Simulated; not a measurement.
# Do the potentials matter for GW? Sr2TiSnO6 (Fm-3m) at Γ

Aim: G0W0 levels of Sr2TiSnO6 (Fm-3m) at Γ with PAW set soft_1, hard PAW, norm-conserving and all-electron data.

Method: G0W0 on PBE, plane waves, several kinds of atomic data.

## 1. Starting point

It takes space group Fm-3m (No. 225, cubic). The conventional cell has a = 8.059 Å, b = 8.059 Å, c = 8.059 Å, α = 90.00°, β = 90.00°, γ = 90.00°. Nearest to Sr lie 12 O at 2.85 Å. Nearest to Ti lie 6 O at 1.97 Å. Nearest to Sn lie 6 O at 2.06 Å. Nearest to O lie 1 Ti at 1.97 Å and 1 Sn at 2.06 Å and 4 Sr at 2.85 Å. Farther neighbours and most contacts between anions are not listed.

The cell and positions are those that the Materials Project relaxed with its own functionals (PBE, PBE+U or r2SCAN), kept fixed.

## 2. PAW set soft_1 data

G0W0 replaces the xc potential by the self-energy, built once from these orbitals. Only a window of levels is corrected, while the sums run over the empty bands that the input names. This step takes PAW set soft_1 files.

This step: G0W0 on PBE, plane waves, PAW; PAW set soft_1.

input.yaml

```yaml
crystal:
  lattice:
    - [0.0, 4.02926758, 4.02926758]
    - [4.02926758, 0.0, 4.02926758]
    - [4.02926758, 4.02926758, 0.0]
  atoms:
    - { symbol: Sr, position: [0.25, 0.25, 0.25] }
    - { symbol: Sr, position: [0.75, 0.75, 0.75] }
    - { symbol: Ti, position: [0.5, 0.5, 0.5] }
    - { symbol: Sn, position: [0.0, 0.0, 0.0] }
    - { symbol: O, position: [0.74410874, 0.25589126, 0.25589126] }
    - { symbol: O, position: [0.25589126, 0.74410874, 0.74410874] }
    - { symbol: O, position: [0.25589126, 0.74410874, 0.25589126] }
    - { symbol: O, position: [0.74410874, 0.25589126, 0.74410874] }
    - { symbol: O, position: [0.25589126, 0.25589126, 0.74410874] }
    - { symbol: O, position: [0.74410874, 0.74410874, 0.25589126] }
kpoints:
  mp_grid: { grid: [2, 2, 2] }
hamiltonian:
  xc: pbe
  pseudopotentials: { kind: paw, paw: { folder: soft_1 } }
scf:
  occupations: { method: fixed }
gw:
  n_empty_bands: 545
  ecut_chi: 150.0
  qp_bands: [v6, c3]
  qp_kpoints: [[0, 0, 0]]
  screening: { model: contour_deformation }
```

Launch:

```console
$ dft run input.yaml --threads 2 --pin off --max-ram 92160MiB --backend cuda --events-out ev --progress --plain --runs-dir out --devices 1 --max-vram 13GiB
```

Numbers of over 12 decimals in the logs are rounded to 6 here.

The log of the run:

```text
GPUs: using 1 of 1 available (devices: 1).
Engine: dft, x86_64-unknown-linux-gnu
Pseudopotentials: kind: paw
Pseudopotential: Sr, paw, valence charge 10, recommended cutoff 420 eV (normal), soft_1/Sr.paw
Pseudopotential: Ti, paw, valence charge 12, recommended cutoff 420 eV (normal), soft_1/Ti.paw
Pseudopotential: Sn, paw, valence charge 14, recommended cutoff 420 eV (normal), soft_1/Sn.paw
Pseudopotential: O, paw, valence charge 6, recommended cutoff 420 eV (normal), soft_1/O.paw
Functional definition: PBE
  parameter kappa = 0.804
  parameter beta = 0.066725
  exchange = pbe_x(kappa = kappa, mu = beta*pi^2/3)
  correlation = pbe_c(beta = beta)
device memory: the entry about to start is reckoned to put 1.9 GiB on a device that reports 41.8 GiB free (of which the cap on the GPU budget leaves the run 13.0 GiB)
GPU FFT provider: cuFFT
GPU libraries: cuBLAS 13.8.2, cuFFT 12.4.0, cuSOLVER 12.3.4
Crystal: 10 atoms, lattice volume = 130.830 Å³
Basis set: ecut = 420 eV, 2637 PW (Γ)
Bands: 51, of which v1, the nominal top of the filled ones, is band 41 counted from 1 (40 counted from 0)
Symmetry: 48 space group operations
Space group: Fm-3m (ITA 225), of the structure as read, at distance tolerance 5.1e-5 Å
k-points: 3 of 8
Non-local potential: Sr, projectors of the file, l = 0: 3, l = 1: 2, l = 2: 2
Non-local potential: Ti, projectors of the file, l = 0: 3, l = 1: 2, l = 2: 3, l = 3: 1
Non-local potential: Sn, projectors of the file, l = 0: 2, l = 1: 2, l = 2: 2, l = 3: 1
Non-local potential: O, projectors of the file, l = 0: 2, l = 1: 2, l = 2: 1
PAW form: soft (Blöchl's): semilocal exchange-correlation on the pseudo side does not see the compensation charge
PAW one-centre angular grid: Sr, 110 points (default); XC on 64 Gauss nodes
PAW one-centre angular grid: Ti, 590 points (default); XC on 64 Gauss nodes
PAW one-centre angular grid: Sn, 590 points (default); XC on 64 Gauss nodes
PAW one-centre angular grid: O, 110 points (default); XC on 64 Gauss nodes
Initial density: superposition of atomic densities (chi_scale 0.1, normalization cell, long waves kept (reshape's long-wave potential 0.00 eV rms))
Initial wavefunctions: pseudopotential atomic-orbital guess
GPU buffer pool allocated for 64000 grid points (all kernels)
GPU transforms: local potential and band sums: pruned to the plane-wave sphere, on 40×40×40
Functional: x = pbe(κ = 0.804, μ = 0.219515), c = pbe(β = 0.066725)
SCF iter   1: F=—  HF=-19029.423003 eV  |F-HF|=—  |Δ(HF+E_count)|=         —  Δρ=5.13e-2  dr2=3.96e0  ethr=3.10e-3  ⟨swp⟩=5.3  Hψ=551  notcnv=0  defer=21
preconditioner: auto → Resta (q_TF=auto, 2.524 Å⁻¹)  ε∞=4.3  [insulator: Δε(μ)=3.164 eV  Ē_g=14.935 eV  n_scr=26 (ndim 8)  ℏωp=27.2 eV  f_vac=0.000  ε∞_Penn≈4.3]
SCF iter   2: F=—  HF=-19028.720831 eV  |F-HF|=—  |Δ(HF+E_count)|=   7.02e-1  Δρ=2.85e-2  dr2=1.29e0  ethr=3.10e-3  ⟨swp⟩=4.0  Hψ=298  notcnv=0  defer=20
SCF iter   3: F=—  HF=-19028.469688 eV  |F-HF|=—  |Δ(HF+E_count)|=   2.51e-1  Δρ=5.47e-3  dr2=3.04e-2  ethr=1.57e-3  ⟨swp⟩=3.3  Hψ=277  notcnv=0  defer=22
SCF iter   4: F=—  HF=-19028.489880 eV  |F-HF|=—  |Δ(HF+E_count)|=   2.02e-2  Δρ=5.22e-3  dr2=4.85e-2  ethr=3.71e-5  ⟨swp⟩=3.7  Hψ=324  notcnv=0  defer=22
SCF iter   5: F=—  HF=-19028.482830 eV  |F-HF|=—  |Δ(HF+E_count)|=   7.05e-3  Δρ=1.37e-3  dr2=2.10e-3  ethr=3.71e-5  ⟨swp⟩=3.3  Hψ=279  notcnv=0  defer=22
SCF iter   6: F=—  HF=-19028.482690 eV  |F-HF|=—  |Δ(HF+E_count)|=   1.41e-4  Δρ=3.34e-4  dr2=9.78e-5  ethr=2.57e-6  ⟨swp⟩=2.0  Hψ=232  notcnv=0  defer=22
SCF iter   7: F=—  HF=-19028.482738 eV  |F-HF|=—  |Δ(HF+E_count)|=   4.84e-5  Δρ=7.80e-5  dr2=9.02e-6  ethr=1.19e-7  ⟨swp⟩=2.3  Hψ=241  notcnv=0  defer=20
SCF iter   8: F=—  HF=-19028.482751 eV  |F-HF|=—  |Δ(HF+E_count)|=   1.30e-5  Δρ=1.48e-5  dr2=4.08e-7  ethr=1.10e-8  ⟨swp⟩=2.0  Hψ=219  notcnv=0  defer=21
SCF iter   9: F=-19028.482752 eV  HF=-19028.482752 eV  |F-HF|=5.20e-10  |Δ(HF+E_count)|=   4.14e-7  Δρ=4.28e-6  dr2=2.18e-8  ethr=1.22e-10  ⟨swp⟩=18.0  Hψ=850  notcnv=0
SCF 1 converged in 9 iterations: F = -19028.482752 eV  dr2 = 2.18e-8
[...]
device memory: the entry about to start is reckoned to put 2.3 GiB on a device that reports 41.8 GiB free (of which the cap on the GPU budget leaves the run 13.0 GiB)
NSCF: frozen V_eff on 3 k-points
[...]
device memory: the entry about to start is reckoned to put 3.5 GiB on a device that reports 41.8 GiB free (of which the cap on the GPU budget leaves the run 13.0 GiB)
NSCF: frozen V_eff on 3 k-points
G₀W₀ screening: q 1/3
[... further progress lines ...]
device memory: the entry about to start is reckoned to put 0.8 GiB on a device that reports 39.6 GiB free (of which the cap on the GPU budget leaves the run 13.0 GiB)
NSCF: frozen V_eff on 1 k-points
device memory: the entry about to start is reckoned to put 0.8 GiB on a device that reports 39.6 GiB free (of which the cap on the GPU budget leaves the run 13.0 GiB)
NSCF: frozen V_eff on 1 k-points
SCF converged after 9 iterations
Free energy (F): -19028.482752 eV
Harris-Foulkes:  -19028.482752 eV  (|F-HF|=5.20e-10)
Internal energy: -19028.482752 eV  (E = F + TS)
E sigma→0 (E₀):  -19028.482752 eV
Fermi energy:    9.376945 eV
--- Per-component energies (eV) ---
  E_band       = -337.457698
  E_kinetic    = 1928.725146
  E_local      = -5098.445800  (includes V_loc(G=0)·N_el)
  E_nonlocal   = 981.972085
  E_hartree    = 1892.152521
  E_xc         = -1026.117913
  E_vxc        = -1090.743682  (∫ρ·V_xc dr)
  E_paw        = -11769.975947  (= ΣΔE_a)
  E_vpaw       = -843.278003  (= ΣTr[D̂ρ^β])
  E_aug_tail   = 0.004908  (compensation charges beyond the density's cutoff)
  E_ewald      = -5936.797752
  E_smearing   = -0.000000  (= −TS)
  E_closure    = 0.000000  (closes the sum)
  Σ components = -19028.482752   (vs F -19028.482752, Δ=0.00e0)
--- Band table (eV) ---
  k-point 0: bands = [... 37 lower, 8.7212, 9.3769, 9.3769, 9.3769, 12.3819, 12.3819, 12.3819, 13.4570, ... 6 higher]
  k-point 1: bands = [... 37 lower, 8.7792, 8.8443, 8.9065, 8.9065, 12.4502, 12.5883, 12.5883, 14.8390, ... 6 higher]
  k-point 2: bands = [... 37 lower, 8.0025, 8.3547, 8.3547, 9.3020, 12.3608, 12.4093, 12.9634, 12.9634, ... 6 higher]
--- G₀W₀: contour deformation, 6 samples at zero and on the imaginary axis and 1 off it, 8 q-points, 545 empty bands' worth ---
  eigenvalues of the whole cell's RPA ε∞ on this k-mesh (on a slab, of 1 + 4πα/V) = 5.6300, 5.6300, 5.6300; static W/v taken at q = 0 is 0.177619
  bands read: the sum over 586 bands ends inside a degenerate multiplet in 2 slots, whose members it reads at an even weight; the widest, k=0: bands 586 to 588 (counted from 1) at 1/3 each
    ik  band        ε_KS         Σx   Σc(E_QP)       V_xc       Z   E_QP_lin       E_QP  E_QP is
     0    36      8.7212   -25.9863     4.6977   -20.6945  0.7288     8.1202     8.1272  root
     0    37      8.7212   -25.9863     4.6977   -20.6945  0.7288     8.1202     8.1272  root
     0    38      8.7212   -25.9863     4.6977   -20.6945  0.7288     8.1202     8.1272  root
     0    39      9.3769   -26.2770     4.8593   -20.8406  0.7278     8.7936     8.7998  root
     0    40      9.3769   -26.2770     4.8593   -20.8406  0.7278     8.7936     8.7998  root
     0    41      9.3769   -26.2770     4.8593   -20.8406  0.7278     8.7936     8.7998  root
     0    42     12.3819   -13.3978    -6.9307   -21.5823  0.7216    13.6696    13.6357  root
     0    43     12.3819   -13.3978    -6.9307   -21.5823  0.7216    13.6696    13.6357  root
     0    44     12.3819   -13.3978    -6.9307   -21.5823  0.7216    13.6696    13.6357  root
```

Run time: 12 s. Hardware: 1 × NVIDIA H100 80GB HBM3 (shared by 6 runs) with 2 threads of AMD EPYC 7R13 (Zen 3), shared host; peak memory 1.3 GiB.

This step gave:

```yaml
bands_summed: 586
rpa_eps_infinity_on_this_mesh_eigenvalues: 5.630, 5.630, 5.630
plane_waves_in_the_screening_matrix: 537
q_points_in_the_mesh: 8
least_direct_g0w0_gap_on_the_computed_points: 4.836 eV
```

## 3. Hard PAW data

This step: G0W0 on PBE, plane waves, PAW.

Edit input.yaml of step 2 so:

```diff
@@ -20,3 +20,3 @@
   xc: pbe
-  pseudopotentials: { kind: paw, paw: { folder: soft_1 } }
+  pseudopotentials: { kind: paw, source: dft }
 scf:
```

The log of the run:

```text
GPUs: using 1 of 1 available (devices: 1).
[...]
GPU FFT provider: cuFFT
GPU libraries: cuBLAS 13.8.2, cuFFT 12.4.0, cuSOLVER 12.3.4
Crystal: 10 atoms, lattice volume = 130.830 Å³
Basis set: ecut = 930 eV, 8393 PW (Γ)
Bands: 55, of which v1, the nominal top of the filled ones, is band 45 counted from 1 (44 counted from 0)
Symmetry: 48 space group operations
[...]
k-points: 3 of 8
[...]
GPU buffer pool allocated for 262144 grid points (all kernels)
[...]
SCF iter   1: F=—  HF=-22733.405481 eV  |F-HF|=—  |Δ(HF+E_count)|=         —  Δρ=7.37e-2  dr2=9.62e0  ethr=3.10e-3  ⟨swp⟩=5.0  Hψ=558  notcnv=0  defer=19
[...]
SCF iter  10: F=-22730.602451 eV  HF=-22730.602451 eV  |F-HF|=1.09e-8  |Δ(HF+E_count)|=   5.15e-8  Δρ=3.55e-6  dr2=3.03e-8  ethr=1.11e-10  ⟨swp⟩=13.3  Hψ=687  notcnv=0
SCF 1 converged in 10 iterations: F = -22730.602451 eV  dr2 = 3.03e-8
[...]
NSCF: frozen V_eff on 3 k-points
[...]
G₀W₀ screening: q 1/3
[... further progress lines ...]
[...]
SCF converged after 10 iterations
Free energy (F): -22730.602451 eV
[...]
Internal energy: -22730.602451 eV  (E = F + TS)
E sigma→0 (E₀):  -22730.602451 eV
Fermi energy:    9.820209 eV
[...]
--- Band table (eV) ---
  k-point 0: bands = [... 41 lower, 9.1589, 9.8202, 9.8202, 9.8202, 12.8185, 12.8185, 12.8185, 13.9022, ... 6 higher]
  k-point 1: bands = [... 41 lower, 9.2192, 9.2857, 9.3436, 9.3436, 12.8872, 13.0261, 13.0261, 15.2764, ... 6 higher]
  k-point 2: bands = [... 41 lower, 8.4429, 8.7928, 8.7928, 9.7450, 12.7980, 12.8471, 13.4027, 13.4027, ... 6 higher]
[...]
0    40      9.1589   -25.9815     4.6668   -20.6888  0.7286     8.5252     8.5330  root
     0    41      9.1589   -25.9815     4.6668   -20.6888  0.7286     8.5252     8.5330  root
     0    42      9.1589   -25.9815     4.6668   -20.6888  0.7286     8.5252     8.5330  root
     0    43      9.8202   -26.2761     4.8264   -20.8373  0.7277     9.2008     9.2078  root
     0    44      9.8202   -26.2761     4.8264   -20.8373  0.7277     9.2008     9.2078  root
     0    45      9.8202   -26.2761     4.8264   -20.8373  0.7277     9.2008     9.2078  root
     0    46     12.8185   -13.3876    -6.9503   -21.5666  0.7217    14.0793    14.0473  root
     0    47     12.8185   -13.3876    -6.9503   -21.5666  0.7217    14.0793    14.0473  root
     0    48     12.8185   -13.3876    -6.9503   -21.5666  0.7217    14.0793    14.0473  root
```

Wall time 19 s (1 × NVIDIA H100 80GB HBM3 (shared by 6 runs) with 2 threads); peak memory 1.7 GiB.

Numbers from this step:

- bands summed: 590
- RPA ε∞ on this mesh (eigenvalues): 5.630, 5.630, 5.630
- plane waves in the screening matrix: 537
- q-points in the mesh: 8
- least direct G0W0 gap on the computed points: 4.839 eV

## 4. Norm-conserving data

This step: G0W0 on PBE, plane waves, norm-conserving pseudopotentials.

Edit input.yaml of step 3 so:

```diff
@@ -20,3 +20,3 @@
   xc: pbe
-  pseudopotentials: { kind: paw, source: dft }
+  pseudopotentials: { kind: nc }
 scf:
```

The log of the run:

```text
GPUs: using 1 of 1 available (devices: 1).
[...]
GPU FFT provider: cuFFT
GPU libraries: cuBLAS 13.8.2, cuFFT 12.4.0, cuSOLVER 12.3.4
Crystal: 10 atoms, lattice volume = 130.830 Å³
Basis set: ecut = 1240 eV, 12939 PW (Γ)
Bands: 51, of which v1, the nominal top of the filled ones, is band 41 counted from 1 (40 counted from 0)
Symmetry: 48 space group operations
[...]
k-points: 3 of 8
[...]
0    39      9.4567   -26.2921     4.8337   -20.8455  0.7278     8.8367     8.8438  root
     0    40      9.4567   -26.2921     4.8337   -20.8455  0.7278     8.8367     8.8438  root
     0    41      9.4567   -26.2921     4.8337   -20.8455  0.7278     8.8367     8.8438  root
     0    42     12.4622   -13.3582    -6.9352   -21.5323  0.7221    13.7340    13.7011  root
     0    43     12.4622   -13.3582    -6.9352   -21.5323  0.7221    13.7340    13.7011  root
     0    44     12.4622   -13.3582    -6.9352   -21.5323  0.7221    13.7340    13.7011  root
[key lines of the parts left out:]
SCF converged after 9 iterations
Free energy (F): -8486.242596 eV
Fermi energy:    9.456686 eV
```

Run time: 18 s. Hardware: 1 × NVIDIA H100 80GB HBM3 (shared by 6 runs) with 2 threads; peak memory 1.8 GiB; 15 s of CPU time.

Numbers from this step:

```
bands summed                                 : 586
RPA ε∞ on this mesh (eigenvalues)            : 5.616, 5.616, 5.616
plane waves in the screening matrix          : 537
least direct G0W0 gap on the computed points : 4.857 eV
```

## 5. All-electron data

This step: G0W0 on PBE, plane waves, all-electron datasets made for the crystal.

Edit input.yaml of step 4 so:

```diff
@@ -20,3 +20,3 @@
   xc: pbe
-  pseudopotentials: { kind: nc }
+  pseudopotentials: { kind: all_electron }
 scf:
```

The log of the run:

```text
GPUs: using 1 of 1 available (devices: 1).
[...]
GPU FFT provider: cuFFT
GPU libraries: cuBLAS 13.8.2, cuFFT 12.4.0, cuSOLVER 12.3.4
Crystal: 10 atoms, lattice volume = 130.830 Å³
Basis set: ecut = 2805 eV, 44375 PW (Γ), exchange–correlation on 200×200×200 points (8 copies of the dense FFT grid, shifted against one another)
Bands: 118, of which v1, the nominal top of the filled ones, is band 98 counted from 1 (97 counted from 0)
[...]
0    96     12.7752   -26.2732     4.8257   -20.8359  0.7278    12.1566    12.1636  root
     0    97     12.7752   -26.2732     4.8257   -20.8359  0.7278    12.1566    12.1636  root
     0    98     12.7752   -26.2732     4.8257   -20.8359  0.7278    12.1566    12.1636  root
     0    99     15.7732   -13.3864    -6.9587   -21.5707  0.7217    17.0306    16.9987  root
     0   100     15.7732   -13.3864    -6.9587   -21.5707  0.7217    17.0306    16.9987  root
     0   101     15.7732   -13.3864    -6.9587   -21.5707  0.7217    17.0306    16.9987  root
[key lines of the parts left out:]
SCF converged after 11 iterations
Free energy (F): -376662.656067 eV
Fermi energy:    12.775219 eV
```

Wall time 44 s (1 × NVIDIA H100 80GB HBM3 (shared by 6 runs) with 2 threads); peak memory 4.6 GiB; 52 s of CPU time.

Numbers from this step:

* bands summed: 643
* RPA ε∞ on this mesh (eigenvalues): 5.631, 5.631, 5.631
* plane waves in the screening matrix: 537
* least direct G0W0 gap on the computed points: 4.835 eV

## 6. The levels at Γ

PBE levels at Γ, in eV from the top filled level at Γ, which need not be the valence top:

| band | PAW set soft_1 | hard PAW | norm-conserving | all-electron |
| --- | --- | --- | --- | --- |
| v6 | -0.656 | -0.661 | -0.665 | -0.661 |
| v5 | -0.656 | -0.661 | -0.665 | -0.661 |
| v4 | -0.656 | -0.661 | -0.665 | -0.661 |
| v3 | 0.000 | 0.000 | 0.000 | 0.000 |
| v2 | 0.000 | 0.000 | 0.000 | 0.000 |
| v1 | 0.000 | 0.000 | 0.000 | 0.000 |
| c1 | 3.005 | 2.998 | 3.005 | 2.998 |
| c2 | 3.005 | 2.998 | 3.005 | 2.998 |
| c3 | 3.005 | 2.998 | 3.005 | 2.998 |

G0W0 levels at Γ, in eV from the top filled level at Γ, which need not be the valence top:

| band | PAW set soft_1 | hard PAW | norm-conserving | all-electron |
| --- | --- | --- | --- | --- |
| v6 | -0.673 | -0.675 | -0.679 | -0.674 |
| v5 | -0.673 | -0.675 | -0.679 | -0.674 |
| v4 | -0.673 | -0.675 | -0.679 | -0.674 |
| v3 | 0.000 | 0.000 | 0.000 | 0.000 |
| v2 | 0.000 | 0.000 | 0.000 | 0.000 |
| v1 | 0.000 | 0.000 | 0.000 | 0.000 |
| c1 | 4.836 | 4.839 | 4.857 | 4.835 |
| c2 | 4.836 | 4.839 | 4.857 | 4.835 |
| c3 | 4.836 | 4.839 | 4.857 | 4.835 |

Times are wall times on 1 × NVIDIA H100 80GB HBM3 (shared by 6 runs) with 2 threads of AMD EPYC 7R13 (Zen 3), shared host, good to a factor of about two.

| data | cutoff (eV) | plane waves | electrons | time | host memory (GiB) |
| --- | --- | --- | --- | --- | --- |
| PAW set soft_1 | 420 | 2637 | 82.0 | 12 s | 1.3 |
| hard PAW | 930 | 8393 | 90.0 | 19 s | 1.7 |
| norm-conserving | 1240 | 12939 | 82.0 | 18 s | 1.8 |
| all-electron | 2805 | 44375 | 196.0 | 44 s | 4.6 |

## 7. Summary of results

| Item | Value |
| --- | --- |
| PAW set soft_1 | direct gap at Γ 4.84 eV (start 3.01 eV) |
| hard PAW | direct gap at Γ 4.84 eV (start 3.00 eV) |
| norm-conserving | direct gap at Γ 4.86 eV (start 3.01 eV) |
| all-electron | direct gap at Γ 4.84 eV (start 3.00 eV) |
| settings | 2×2×2 mesh, 545 empty bands, screening to 150 eV |

Against the all-electron run, the direct G0W0 gap at Γ differs by +0.001 eV (PAW set soft_1), +0.004 eV (hard PAW) and +0.02 eV (norm-conserving), and the starting gap by +0.01, +0.0003 and +0.01 eV. The largest difference in any level is +0.02 eV, for c1 on norm-conserving data. All runs share mesh, empty bands and screening cutoff, which are modest; harder data converge more slowly in bands, so part of the differences is basis error. The many-body steps are scalar-relativistic: spin-orbit coupling is not in them.

[Paths, hosts, dates, memory and timing lines, banners, echoed tables and standing remarks are left out of the program output.]

[Logs are printed without paths, hosts, clocks, repeated set-up lines and the standing remarks that a program may print on its own settings, such as how far it seeks lower states.]

[Runs of the session that timed out or met a known fault of the program may be left out.]

[Cells called generated may have been cut or substituted from an entry of the Crystallography Open Database or the Materials Project.]

[Hosts, paths, dates, database ids (printed as entryN), source tags and the programs' standing remarks are cut or masked in the printed files.]
